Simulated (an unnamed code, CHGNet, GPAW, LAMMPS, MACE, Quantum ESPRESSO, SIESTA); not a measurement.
# How far do other methods lie from plane waves? Liquid 46P2O5-23Na2O-23ZnO-8NiO (mol %) at 1800 K (59 atoms)

Aim: forces, pressure of liquid 46P2O5-23Na2O-23ZnO-8NiO (mol %) at 1800 K (59 atoms) at one geometry, from other programs and methods, against plane-wave PBE.

Results are calculated, not measured.

### 1. The cell

The cell holds 59 atoms (12 P, 6 Na, 3 Zn, 1 Ni and 37 O), with edges of 9.79, 9.79 and 9.79 Å. Recipe: 59 atoms (12 P, 6 Na, 3 Zn, 1 Ni, 37 O) placed at random at 2.82 g/cm³, melted at 4000 K for 10 ps at fixed volume with the Morse and Coulomb pair potential with partial charges (Pedone, Malavasi, Menziani, Cormack and Segre, J. Phys. Chem. B 110, 11780 (2006)). Snapshot at the end of a hold of 10 ps at 1800 K and zero pressure. The density is 2.40 g/cm³.

### 2. The reference input

Quantum ESPRESSO 7.5: Kohn-Sham DFT, PBE, SSSP efficiency 1.3.0 pseudopotentials, plane waves. Its input, pw.in:

```
&control
  calculation = 'scf'
  pseudo_dir = './pseudo'
  outdir = './tmp'
  disk_io = 'none'
  tprnfor = .true.
  tstress = .true.
/
&system
  ibrav = 0
  nat = 59
  ntyp = 5
  ecutwfc = 60
  ecutrho = 480
  nosym = .true.
  occupations = 'smearing'
  smearing = 'fd'
  degauss = 0.003675
  nspin = 2
  starting_magnetization(4) = 0.5
/
&electrons
  conv_thr = 2.9e-07
  electron_maxstep = 100
  mixing_beta = 0.2
  mixing_mode = 'local-TF'
  diagonalization = 'david'
/
ATOMIC_SPECIES
P 30.974 P.upf
Na 22.990 Na.upf
Zn 65.380 Zn.upf
Ni1 58.693 Ni.upf
O 15.999 O.upf
CELL_PARAMETERS angstrom
9.78720 0.00000 0.00000
0.00000 9.78720 0.00000
0.00000 0.00000 9.78720
ATOMIC_POSITIONS crystal
P 0.48065 0.70059 0.16640
P 0.28995 0.87238 0.33735
P 0.03351 0.74913 0.23716
P 0.13375 0.15711 0.17923
[... 53 atom lines left out ...]
O 0.76866 0.27762 0.14341
O 0.91426 0.75126 0.60486
K_POINTS gamma
```

```console
$ OMP_NUM_THREADS=1 mpirun -np 4 pw.x -in pw.in > output.txt
```

Elapsed: 10 min, on 4 MPI ranks of Arm Neoverse V1, shared host; peak memory 3 GiB; 40 min of CPU time.

It converged with an r.m.s. force component of 2.3 eV/Å and a pressure of 2.5 GPa.

### 3. What was run beside it

- CHGNet: machine-learned potential, published weights.
- GPAW 26.7.0: PAW with atomic orbitals (LCAO), plane waves or a real-space grid of spacing h.
- MACE: machine-learned potential, published weights.
- SIESTA 5.4.2: numerical atomic orbitals, whose automatically made sets are far from complete, with PseudoDojo norm-conserving potentials that we converted to its format (checked against plane waves on the same files for H, C, O, Si, Ge and Ca alone); labels give functional, basis size, energy shift and mesh cutoff.

All use the same cell and atoms, and the electronic-structure runs the same k-mesh.

### 4. All runs compared

Differences are against the reference: forces as r.m.s. over components, share as that over the reference's r.m.s. force, slope as the fitted ratio of a run's forces to the reference's.

| run | Δ force, r.m.s. (meV/Å) | share (%) | slope | Δ pressure (GPa) | cores | CPU time | memory (GiB) |
| --- | --- | --- | --- | --- | --- | --- | --- |
| reference | - | - | - | - | 4 | 40 min | 3.0 |
| CHGNet r2SCAN potential | 638 | 27.3 | 0.824 | -4.70 | 1 | - | - |
| GPAW PBE, LCAO dzp, h 0.18 Å | 546 | 23.3 | 1.110 | - | 1 | - | - |
| GPAW PBE, LCAO szp(dzp), h 0.18 Å (coarse) | 684 | 29.2 | 1.152 | - | 1 | - | - |
| GPAW PBE, grid h 0.24 Å (coarse) | 249 | 10.6 | 1.019 | - | 2 | - | - |
| MACE MP-0b2 small potential | 367 | 15.7 | 0.897 | -0.937 | 1 | - | - |
| MACE MPA-0 medium potential | 267 | 11.4 | 0.932 | -1.01 | 1 | - | - |
| SIESTA PBE, DZP, shift 0.01 Ry, mesh 500 Ry | 302 | 12.9 | 1.049 | 0.0858 | 2 | - | - |
| SIESTA PBE, SZP, shift 0.01 Ry, mesh 500 Ry (coarse) | 996 | 42.6 | 1.276 | 4.82 | 2 | - | - |

Rows marked coarse were listed beforehand as settings not expected to be converged; some can still land near the reference.

Runs without a result: SIESTA PBE, SZ, shift 0.01 Ry, mesh 500 Ry (cut off at its time limit).

CPU time is summed over cores on shared hosts, so it is rough.

### 5. What came out

Forces lie from 11 % (GPAW PBE, grid h 0.24 Å, coarse) to 43 % (SIESTA PBE, SZP, shift 0.01 Ry, mesh 500 Ry, coarse) of the reference's r.m.s. force of 2.3 eV/Å away from it. The PBE runs in local orbitals, coarse settings apart, differ by 13 % (SIESTA PBE, DZP, shift 0.01 Ry, mesh 500 Ry) to 23 % (GPAW PBE, LCAO dzp, h 0.18 Å); basis, grid and potentials can all enter. Machine-learned potentials differ by 11 % (MACE MPA-0 medium potential) to 27 % (CHGNet r2SCAN potential); they were trained on other programs' data, some at another functional, the PBE(+U) sets with a Hubbard term on some transition metals in oxides and fluorides. Runs with settings chosen to be coarse differ by 11 % (GPAW PBE, grid h 0.24 Å) to 43 % (SIESTA PBE, SZP, shift 0.01 Ry, mesh 500 Ry), their programs' other errors included.

SIESTA PBE, SZP, shift 0.01 Ry, mesh 500 Ry stiffens the forces by a factor of 1.28 while following their directions (correlation 0.969); the slopes of the 2 SIESTA runs lie between 1.05 and 1.28. Pressures at PBE, coarse settings apart, lie +0.09 GPa from the reference's.

**Limits.** The potentials hold different valence shells: 414 electrons in the reference, 376 in GPAW; this bears on differences. The reference's pressure holds the uncorrected Pulay stress of its 60 Ry basis, so small pressure differences may be the reference's own error. The frame stands for 1800 K, but pressures are static and levels are smeared at 580 K, under the temperature of the frame, which matters where levels are partly filled. Machine-learned potentials mimic data converged in k, so the reference's own k-point error enters their differences. The network of bonds at the start is that of the classical potential that made the cell, and needn't be the one that DFT or experiment would give. The electronic-structure runs sample only Γ, in a cell whose shortest periodic width is 10 Å. Where levels are smeared, the DFT runs use Fermi–Dirac occupations at 580 K (0.05 eV), and energies are free energies. The reference's cutoffs and mesh weren't converged further here.

[Logs are printed without paths, hosts, clocks, repeated set-up lines and the standing remarks that a program may print on its own settings, such as how far it seeks lower states.]

[Hosts, paths, dates, database ids (printed as entryN), source tags and the programs' standing remarks are cut or masked in the printed files.]

[Cells were taken only where this reference lay near another plane-wave run.]
